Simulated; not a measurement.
Entries from a set of simulations; values are calculated unless marked as measured.

**λ, α²F and ρ(T) of AlPt (P2_13)**

The structure is cubic, space group P2_13 (No. 198). Conventional cell: a = 4.834 Å, b = 4.834 Å, c = 4.834 Å, α = 90.00°, β = 90.00°, γ = 90.00°. Al has 7 Pt at 2.58 to 2.60 Å nearest. Nearest to Pt lie 7 Al at 2.58 to 2.60 Å. Farther neighbours are not listed.

```yaml
method: DFT LDA, scalar-relativistic, plane waves, PAW; PAW set soft_1
program: unnamed code
settings_of_one_run: cutoff 420 eV, 4×4×4 k-mesh, Methfessel-Paxton occupations, smearing width 0.2 eV, 8×8×8 scattering mesh, electron occupations off, 2×2×2 q-mesh, PAW set soft 1
cost: 6 runs, 22 min in all on 8 threads of Arm Neoverse V2, shared host (the runs of this entry)
notes: The program’s warnings: phonon interpolation lacks quadrupole term. The resistivity is not converged: the component that moves most changes by 37 % between the two finest meshes at 300 K. No spin–orbit coupling, which matters for Pt. In the run quoted no mode is imaginary at the wavevectors of the 2×2×2 mesh; wavevectors off that mesh are interpolated. Only scattering by harmonic phonons counts; impurities, grain boundaries and thermal expansion are left out.
run: LDA, q 2×2×2, k 4×4×4, scattering 8×8×8
coupling_constant_lambda: 0.162
log_mean_phonon_energy_omega_log: 15 meV
states_at_the_fermi_level: 0.584 states/eV/spin/cell
resistivity_at_300_k: 22.6 μΩ cm
drude_plasma_energy: 2.90 eV
resistivity_times_mean_free_path: 36.4 × 10⁻¹⁶ Ω m²
hall_coefficient_at_300_k: 14 × 10⁻¹¹ m³/C
change_between_its_two_finest_scattering_meshes: λ 46 %, resistivity at 300 K 37 %
time_of_that_run: 99 s
```

On the last rung that gave a resistivity at the base settings (q 2×2×2, k 4×4×4, scattering 8×8×8), AlPt (P2_13) has λ = 0.16 and a phonon-limited resistivity of 22.6 μΩ cm at 300 K. The Sommerfeld coefficient follows from γ = (π²/3) k_B² N(E_F)(1 + λ) with both spins counted, 0.800 with the factor and 0.689 without (mJ/(mol K²), run with q 2×2×2, k 4×4×4, scattering 8×8×8).

[Logs are printed without paths, hosts, clocks, repeated set-up lines and the standing remarks that a program may print on its own settings, such as how far it seeks lower states.]

[Hosts, paths, dates, database ids (printed as entryN), source tags and the programs' standing remarks are cut or masked in the printed files.]
